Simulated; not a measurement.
# Predicting a coupling of NiF2 from a short series in U

How does one exchange coupling of NiF2 follow the Hubbard U? One row of the series is withheld as a test of the fit.

Calculated with an electronic-structure code; PBEsol with U = 6 eV on Ni d; plane-wave spin-polarised DFT, collinear, default PAW files, exchange couplings from one run's states.

In doubt: warnings of the run leave room for a lower electronic state (in some of the runs), so energies may not be the lowest and differences between runs may mislead.

### Step 1. The starting structure

The structure is orthorhombic, space group Pnnm (No. 58). Conventional cell: a = 4.585 Å, b = 4.676 Å, c = 3.080 Å, α = 90.00°, β = 90.00°, γ = 90.00°. Nearest to Ni lie 6 F at 1.99 to 2.01 Å. Nearest to F lie 3 Ni at 1.99 to 2.01 Å. Farther neighbours and most contacts between anions are not listed.

As a file:

```cif
data_structure
_symmetry_space_group_name_H-M 'Pnnm'
_symmetry_Int_Tables_number 58
_cell_length_a 4.5849
_cell_length_b 4.6763
_cell_length_c 3.0795
_cell_angle_alpha 90.000
_cell_angle_beta 90.000
_cell_angle_gamma 90.000
_cell_volume 66.03
loop_
_atom_site_label
_atom_site_type_symbol
_atom_site_symmetry_multiplicity
_atom_site_Wyckoff_symbol
_atom_site_fract_x
_atom_site_fract_y
_atom_site_fract_z
_atom_site_occupancy
Ni1 Ni 2 a 0.00000 0.00000 0.00000 1
F1 F 4 g 0.28789 0.31917 0.00000 1
```

### Step 2. The reference run

input.yaml

```yaml
crystal:
  lattice:
    - [4.58494077, 0.0, 0.0]
    - [0.0, 4.67632614, 0.0]
    - [0.0, 0.0, 3.0795428]
  atoms:
    - { symbol: Ni, position: [0.0, 0.0, 0.0], spin: 1.7 }
    - { symbol: Ni, position: [0.5, 0.5, 0.5], spin: -1.7 }
    - { symbol: F, position: [0.28789257, 0.31916763, 0.0] }
    - { symbol: F, position: [0.21210743, 0.81916763, 0.5] }
    - { symbol: F, position: [0.71210743, 0.68083237, 0.0] }
    - { symbol: F, position: [0.78789257, 0.18083237, 0.5] }
magnetization:
  spin_polarized: true
kpoints:
  mp_grid: { grid: [6, 6, 8] }
  band_path:
    path:
      - [0.0, 0.0, 0.0]
      - [0.0, 0.0, -0.5]
      - [0.0, 0.5, -0.5]
      - [0.0, 0.5, 0.0]
      - [0.0, 0.0, 0.0]
      - [-0.5, 0.5, 0.0]
      - [-0.5, 0.5, -0.5]
    npoints: 11
hamiltonian:
  xc: pbesol
  hubbard:
    sites: [{ species: Ni, l: d, u_eff: 6.0, starting_ns: occupation_matrices }]
    projectors: ortho-atomic
scf:
  occupations: { method: fermi_dirac, width: 0.05 }
  lower_state_search: "off"
output:
  write_bands: true
  eigenstates:
    nscf_kmesh: { grid: [6, 6, 8] }
    top_band: c48
    exchange_couplings: { magnetic: [{ species: Ni }] }
checkpoint:
  read: ground.run
```

The run is started by

```bash
dft run input.yaml --threads 4 --pin off --max-ram 15360MiB --backend cpu --events-out ev --progress --plain --runs-dir out
```

Numbers of over 12 decimals in the logs are rounded to 6 here.

What it wrote:

```text
[...]
k-point 1 ↑: bands = [... 28 lower, 4.2139, 4.4991, 4.6514, 5.0190, 10.3326, 10.4166, 10.8049, 16.3313, ... 5 higher]
  k-point 2 ↑: bands = [... 28 lower, 4.3684, 4.4116, 4.4956, 4.5914, 10.2704, 10.2789, 12.0851, 17.1724, ... 5 higher]
  k-point 99 ↓: bands = [... 28 lower, 4.1078, 4.2548, 4.3740, 4.5908, 10.1710, 10.3632, 15.5911, 15.9195, ... 5 higher]
Occupation matrices written to <dir>
[key lines of the parts left out:]
SCF converged after 17 iterations
Magnetization: 0.0000 μB (32.0000 up, 32.0000 down)
Free energy (F): -14808.671055 eV
Fermi energy:    7.599941 eV
```

Wall time 7.1 min (4 threads of Arm Neoverse V1, shared host); peak memory 1.3 GiB; 28 min of CPU time.

The state is antiferromagnetic, the couplings are taken by the formula for constrained moments, and E = −Σ J_ij e_i·e_j over ordered pairs of unit vectors. The series follows the Ni–Ni pairs at 3.62 Å that are the strongest in this run. The other runs read the same saved state with another U_eff and converge it again.

### Step 3. The series

| U (eV) | J (meV) | mean-field temperature (K) | largest moment (μB) | cheapest rotation on the mesh | gap |
| --- | --- | --- | --- | --- | --- |
| 0 | -3.549 | 197 | 1.57 | not negative | open |
| 3.6 | ? | ? | ? | ? | ? |
| 6 | -1.418 | 80.4 | 1.73 | not negative | open |
| 8.4 | -0.9528 | 55.0 | 1.77 | not negative | open |

The cheapest rotation is the lowest energy of a small turn of the moments; a negative one marks a state that is not the lowest by its couplings. Wanted: J at U = 3.6 eV.

### Step 4. The fit

As a first guess: antiferromagnetic exchange by virtual hops, direct or through an anion, goes as t²/(U + Δ) in its simplest form, with a hopping t and an offset Δ that U does not change. Then 1/|J| is a straight line in U: 1/|J| = a + b U.

| x = U | y = 1/\|J\| | x − x̄ | y − ȳ | fit |
| --- | --- | --- | --- | --- |
| 0 | 0.2818 | -4.8 | -0.397 | 0.2593 |
| 6 | 0.7052 | 1.20 | 0.0264 | 0.7837 |
| 8.4 | 1.050 | 3.60 | 0.371 | 0.9935 |

With x̄ = 4.8 and ȳ = 0.6788, least squares gives b = Σ(x − x̄)(y − ȳ)/Σ(x − x̄)² = 0.08740 and a = ȳ − b x̄ = 0.2593. At x = 3.6 the line gives y = 0.5740, so J = -1.74 meV.

### Step 5. Outcome

```json
{"J predicted by the fit": "-1.74 meV", "J of the withheld run": "-2.11 meV", "mean-field temperature of the withheld run": "118 K", "largest moment of the withheld run": "1.69 μB", "its cheapest rotation and gap": "not negative, open"}
```

What this shows: The fit predicts -1.74 meV, and the withheld run gave -2.11 meV: a miss of 17 %. The line holds the rows used within 11 % of J, so the simple law is only rough over this range. No offset Δ is read from this fit.

Caveats: Temperatures are mean-field values for classical spins, which lie above the model's own transition. Against total energies, these couplings put the other orders at 9.9 meV («antiferro q=(0,1/2,1/2) +−+−», self-consistent 8.6), 10 meV («antiferro q=(0,0,1/2) +−+−», self-consistent 8.9), 11 meV («antiferro q=(1/2,0,0) +−+−», self-consistent 10), 11 meV («antiferro q=(1/2,1/2,0) +−+−», self-consistent 10) and 23 meV («ferro ++», self-consistent 22) a magnetic atom above «antiferro +−» (free energies at a smearing of 0.05 eV; pairs out to 11.3 Å, the last 1 Å of which moves the sums by up to 7.4e-4 meV; q in fractions of the reciprocal vectors of the smallest cell). The cell is a computed entry of a database, at its computed volume; whether it is the phase that this substance takes at low temperature was not checked, so the results belong to this structure alone. The program's own search for lower states was off in the run that this rests on.

[Logs and program files are shortened in this print: banners, set-up blocks, solver, clock and traceback lines can be left out without a mark of their own.]

[Logs are printed without paths, hosts, clocks, repeated set-up lines and the standing remarks that a program may print on its own settings, such as how far it seeks lower states.]

[Hosts, paths, dates, database ids (printed as entryN), source tags and the programs' standing remarks are cut or masked in the printed files.]

[Where a cell is said to come from a database of computed structures, the database is the Materials Project.]
